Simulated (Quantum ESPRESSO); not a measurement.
# Collinear magnetic orders of CoTe with Quantum ESPRESSO, part 3 of 3

Wanted: the moments of CoTe and the energy of each order that was tried.

Quantum ESPRESSO 7.5; PBE with U = 3.5 eV on Co d (ortho-atomic projectors); plane waves with GBRV 1.5 PBE potentials, no spin-orbit coupling.

So far, absolute magnetization (μB): step 2 (run 1 (ferro ++)) 3.39; step 4 (antiferromagnetic, Kohn–Sham states 32, start moments [3.0 …) 3.11.

The database entry behind the starting cell differs from later determinations by our own check (0.1 to 0.3 % short, probably kX units), so it need not match the best structure at ambient conditions.

### 6. Run 5 (antiferro q=(0,0,1/2) +−+−)

This order needs a doubled cell of 8 atoms.

Contents of pw.in:

```
&CONTROL
  calculation = 'scf'
  prefix = 'pwscf'
  outdir = './tmp'
  pseudo_dir = './pseudo'
  disk_io = 'nowf'
/
&SYSTEM
  ibrav = 0
  celldm(1) = 8
  nat = 8
  ntyp = 3
  ecutwfc = 40
  ecutrho = 280
  nbnd = 59
  occupations = 'smearing'
  smearing = 'fd'
  degauss = 0.00367493
  nspin = 2
  starting_magnetization(1) = 0.1765
  starting_magnetization(2) = -0.1765
  starting_magnetization(3) = 0
/
&ELECTRONS
  conv_thr = 1.6d-08
  electron_maxstep = 150
  mixing_beta = 0.3
/
ATOMIC_SPECIES
Co1    58.9332 co_pbe_v1.2.uspp.F.UPF
Co2    58.9332 co_pbe_v1.2.uspp.F.UPF
Te    127.6000 te_pbe_v1.uspp.F.UPF
CELL_PARAMETERS alat
   0.9179344650370    0.0000000000000    0.0000000000000
  -0.4589672325185    0.7949545657298    0.0000000000000
   0.0000000000000    0.0000000000000    2.5322330069985
ATOMIC_POSITIONS crystal
Co1     0.0000000000    0.0000000000    0.0000000000
Co2     0.0000000000    0.0000000000    0.5000000000
Co1     0.0000000000    0.0000000000    0.2500000000
Co2     0.0000000000    0.0000000000    0.7500000000
Te      0.3333333333    0.6666666667    0.1250000000
Te      0.3333333333    0.6666666667    0.6250000000
Te      0.6666666667    0.3333333333    0.3750000000
Te      0.6666666667    0.3333333333    0.8750000000
K_POINTS automatic
8 8 2 0 0 0
HUBBARD {ortho-atomic}
U Co1-3d 3.5000
U Co2-3d 3.5000
```

The run is started by

```bash
$ OMP_NUM_THREADS=1 mpirun -n 4 pw.x -nk 4 -in pw.in > pw.out
```

The program printed:

```text
     [... lines left out ...]
Program PWSCF v.7.5 starts
     [... lines left out ...]
     number of atoms/cell      =            8
     [... lines left out ...]
     number of electrons       =        92.00
     number of Kohn-Sham states=           59
     kinetic-energy cutoff     =      40.0000  Ry
     charge density cutoff     =     280.0000  Ry
     scf convergence threshold =      1.6E-08
     [... lines left out ...]
     12 Sym. Ops. (no inversion) found ( 6 have fractional translation)
     [... lines left out ...]
     number of k points=    20  Fermi-Dirac smearing, width (Ry)=  0.0037
     [... lines left out ...]
     iteration # 22     ecut=    40.00 Ry     beta= 0.30
     [... lines left out ...]
     Magnetic moment per site  (integrated on atomic sphere of radius R)
     atom   1 (R=0.255)  charge= 15.9215  magn=  1.3947
     atom   2 (R=0.255)  charge= 15.9215  magn= -1.3947
     atom   3 (R=0.255)  charge= 15.9215  magn=  1.3947
     atom   4 (R=0.255)  charge= 15.9215  magn= -1.3947
     atom   5 (R=0.255)  charge=  2.9474  magn= -0.1483
     atom   6 (R=0.255)  charge=  2.9475  magn=  0.1483
     atom   7 (R=0.255)  charge=  2.9625  magn=  0.0000
     atom   8 (R=0.255)  charge=  2.9625  magn=  0.0000
     [... lines left out ...]
     Tr[ns(  1)] (up, down, total) =   4.65192  3.24600  7.89792
     [... lines left out ...]
     Tr[ns(  2)] (up, down, total) =   3.24598  4.65194  7.89792
     [... lines left out ...]
     Tr[ns(  3)] (up, down, total) =   4.65192  3.24600  7.89792
     [... lines left out ...]
     Tr[ns(  4)] (up, down, total) =   3.24598  4.65194  7.89792
     [... lines left out ...]
     the Fermi energy is    13.0279 ev
!    total energy              =   -1299.32192858 Ry
     estimated scf accuracy    <       0.00000001 Ry
     smearing contrib. (-TS)   =      -0.00129663 Ry
     [... lines left out ...]
     total magnetization       =    -0.00 Bohr mag/cell
     absolute magnetization    =     6.47 Bohr mag/cell
     convergence has been achieved in  22 iterations
```

It took 1.7 min on 4 MPI ranks of Intel Xeon Platinum 8559C (Emerald Rapids), shared host; peak memory 0.97 GiB.

Read from the output:

```
smearing term TS       : 0.01764 eV
magnetization          : 0 μB
absolute magnetization : 6.468 μB
final state            : antiferromagnetic
largest moment         : 1.395 μB
```

### 7. Start 6: no spin polarisation

Contents of pw.in:

```
&CONTROL
  calculation = 'scf'
  prefix = 'pwscf'
  outdir = './tmp'
  pseudo_dir = './pseudo'
  disk_io = 'nowf'
/
&SYSTEM
  ibrav = 0
  celldm(1) = 8
  nat = 4
  ntyp = 2
  ecutwfc = 40
  ecutrho = 280
  nbnd = 32
  occupations = 'smearing'
  smearing = 'fd'
  degauss = 0.00367493
/
&ELECTRONS
  conv_thr = 8d-09
  electron_maxstep = 150
  mixing_beta = 0.3
/
ATOMIC_SPECIES
Co     58.9332 co_pbe_v1.2.uspp.F.UPF
Te    127.6000 te_pbe_v1.uspp.F.UPF
CELL_PARAMETERS alat
   0.9179344650370    0.0000000000000    0.0000000000000
  -0.4589672325185    0.7949545657298    0.0000000000000
   0.0000000000000    0.0000000000000    1.2661165034993
ATOMIC_POSITIONS crystal
Co      0.0000000000    0.0000000000    0.0000000000
Co      0.0000000000    0.0000000000    0.5000000000
Te      0.3333333333    0.6666666667    0.2500000000
Te      0.6666666667    0.3333333333    0.7500000000
K_POINTS automatic
8 8 4 0 0 0
HUBBARD {ortho-atomic}
U Co-3d 3.5000
```

The program printed:

```text
     [... lines left out ...]
Program PWSCF v.7.5 starts
     [... lines left out ...]
     number of atoms/cell      =            4
     [... lines left out ...]
     number of electrons       =        46.00
     number of Kohn-Sham states=           32
     kinetic-energy cutoff     =      40.0000  Ry
     charge density cutoff     =     280.0000  Ry
     scf convergence threshold =      8.0E-09
     [... lines left out ...]
     24 Sym. Ops., with inversion, found (12 have fractional translation)
     [... lines left out ...]
     number of k points=    30  Fermi-Dirac smearing, width (Ry)=  0.0037
     [... lines left out ...]
     iteration # 21     ecut=    40.00 Ry     beta= 0.30
     [... lines left out ...]
     Tr[ns(  1)] =   8.05612
     [... lines left out ...]
     Tr[ns(  2)] =   8.05612
     [... lines left out ...]
     the Fermi energy is    12.9210 ev
!    total energy              =    -649.60599450 Ry
     estimated scf accuracy    <          2.1E-10 Ry
     smearing contrib. (-TS)   =      -0.00143376 Ry
     [... lines left out ...]
     convergence has been achieved in  21 iterations
```

The job ended after 18 s (4 MPI ranks; peak memory 0.43 GiB; 71 s of CPU time).

Numbers from this step:

- smearing term TS: 0.01951 eV
- final state: non-magnetic (no spin polarisation)

### 8. An input with a fault

One input was spoiled on purpose, to see how the program answers.

Contents of pw.in:

```
&CONTROL
  calculation = 'scf'
  prefix = 'pwscf'
  outdir = './tmp'
  pseudo_dir = './pseudo'
  disk_io = 'nowf'
/
&SYSTEM
  ibrav = 0
  nat = 4
  ntyp = 3
  ecutwfc = 40
  ecutrho = 280
  nbnd = 35
  occupations = 'smearing'
  smearing = 'fd'
  degauss = 0.00367493
  nspin = 2
  starting_magnetization(1) = 0.1765
  starting_magnetization(2) = 0
/
&ELECTRONS
  conv_thr = 8d-09
  electron_maxstep = 60
  mixing_beta = 0.3
/
ATOMIC_SPECIES
Co     58.9332 co_pbe_v1.2.uspp.F.UPF
Te    127.6000 te_pbe_v1.uspp.F.UPF
CELL_PARAMETERS angstrom
   3.8860000000    0.0000000000    0.0000000000
  -1.9430000000    3.3653747191    0.0000000000
   0.0000000000    0.0000000000    5.3600000000
ATOMIC_POSITIONS crystal
Co      0.0000000000    0.0000000000    0.0000000000
Co      0.0000000000    0.0000000000    0.5000000000
Te      0.3333333333    0.6666666667    0.2500000000
Te      0.6666666667    0.3333333333    0.7500000000
K_POINTS automatic
8 8 4 0 0 0
HUBBARD {ortho-atomic}
U Co-3d 3.5000
```

The program printed:

```text
     [... lines left out ...]
Program PWSCF v.7.5 starts
     Error in routine  card_atomic_species (5010):
     cannot read atomic specie from: CELL_PARAMETERS angstrom
 %%%%%%%%%%%%%%%%%%%%%%%%%%%%%%%%%%%%%%%%%%%%%%%%%%%%%%%%%%%%%%%%%%%%%%%%%%%%%%
     stopping ...
```

It took 0.75 s on 4 MPI ranks; peak memory 0.04 GiB.

The program refused the input before any cycle.

The program's message: “card_atomic_species (5010): cannot read atomic specie from: CELL_PARAMETERS angstrom”

The fault put into the input: a wrong number of types.

### 9. Ranking

An order is kept where moments of 0.15 μB or more survive with the typed signs; meshes match where a doubled cell samples the same k points as the first cell.

Orders:

| start | final state | typed order kept | energy over the lowest (meV a seeded atom) | largest site moment (μB) | net moment (μB a cell of the first run) | mesh matched | CPU time (s) |
| --- | --- | --- | --- | --- | --- | --- | --- |
| ferro ++ | ferromagnetic | yes | 0 | 1.431 | 2.381 | yes | 149.7 |
| antiferro q=(0,1/2,0) +--+ | antiferromagnetic | yes | 22.14 | 1.482 | 0 | yes | 985.3 |
| antiferro +- | antiferromagnetic | yes | 225.3 | 1.374 | 0 | yes | 231.1 |
| antiferro q=(0,1/2,0) +-+- | antiferromagnetic | yes | 138.2 | 1.505 | 0 | yes | 1057 |
| antiferro q=(0,0,1/2) +-+- | antiferromagnetic | yes | 101.6 | 1.395 | 0 | yes | 406.5 |
| no spin polarisation | non-magnetic | - | 475.5 | 0 | 0 | yes | 70.55 |

### 10. Occupations of the corrected shells in the lowest state

Occupations of the Hubbard shells:

| block | type | shell | spin | electrons | occupation numbers |
| --- | --- | --- | --- | --- | --- |
| 1 | Co | 3d | up | 4.669 | 0.899 0.899 0.937 0.967 0.967 |
| 1 | Co | 3d | down | 3.22 | 0.205 0.205 0.915 0.948 0.948 |
| 2 | Co | 3d | up | 4.669 | 0.899 0.899 0.937 0.967 0.967 |
| 2 | Co | 3d | down | 3.22 | 0.205 0.205 0.915 0.948 0.948 |

### 11. What came out

- lowest state found: ferromagnetic (from ferro ++)
- largest site moment: 1.43 μB
- next state with moments: antiferromagnetic, 22.1 meV a seeded atom higher
- state without moments (under the same U): 476 meV a seeded atom higher

What this shows: Under a U the spinless run pays the Hubbard penalty of a partly filled shell, so its energy overstates what forming the moments gains. This is the lowest of 6 collinear or spinless starts, no proof of the ground state. In another run degenerate orbitals of a corrected shell are partly filled, so under the U its energy may be too high.

[Logs and program files are shortened in this print: banners, set-up blocks, solver, clock and traceback lines can be left out without a mark of their own.]

[Logs are printed without paths, hosts, clocks, repeated set-up lines and the standing remarks that a program may print on its own settings, such as how far it seeks lower states.]

[Hosts, paths, dates, database ids (printed as entryN), source tags and the programs' standing remarks are cut or masked in the printed files.]

[Where a cell is said to come from a database of computed structures, the database is the Materials Project.]
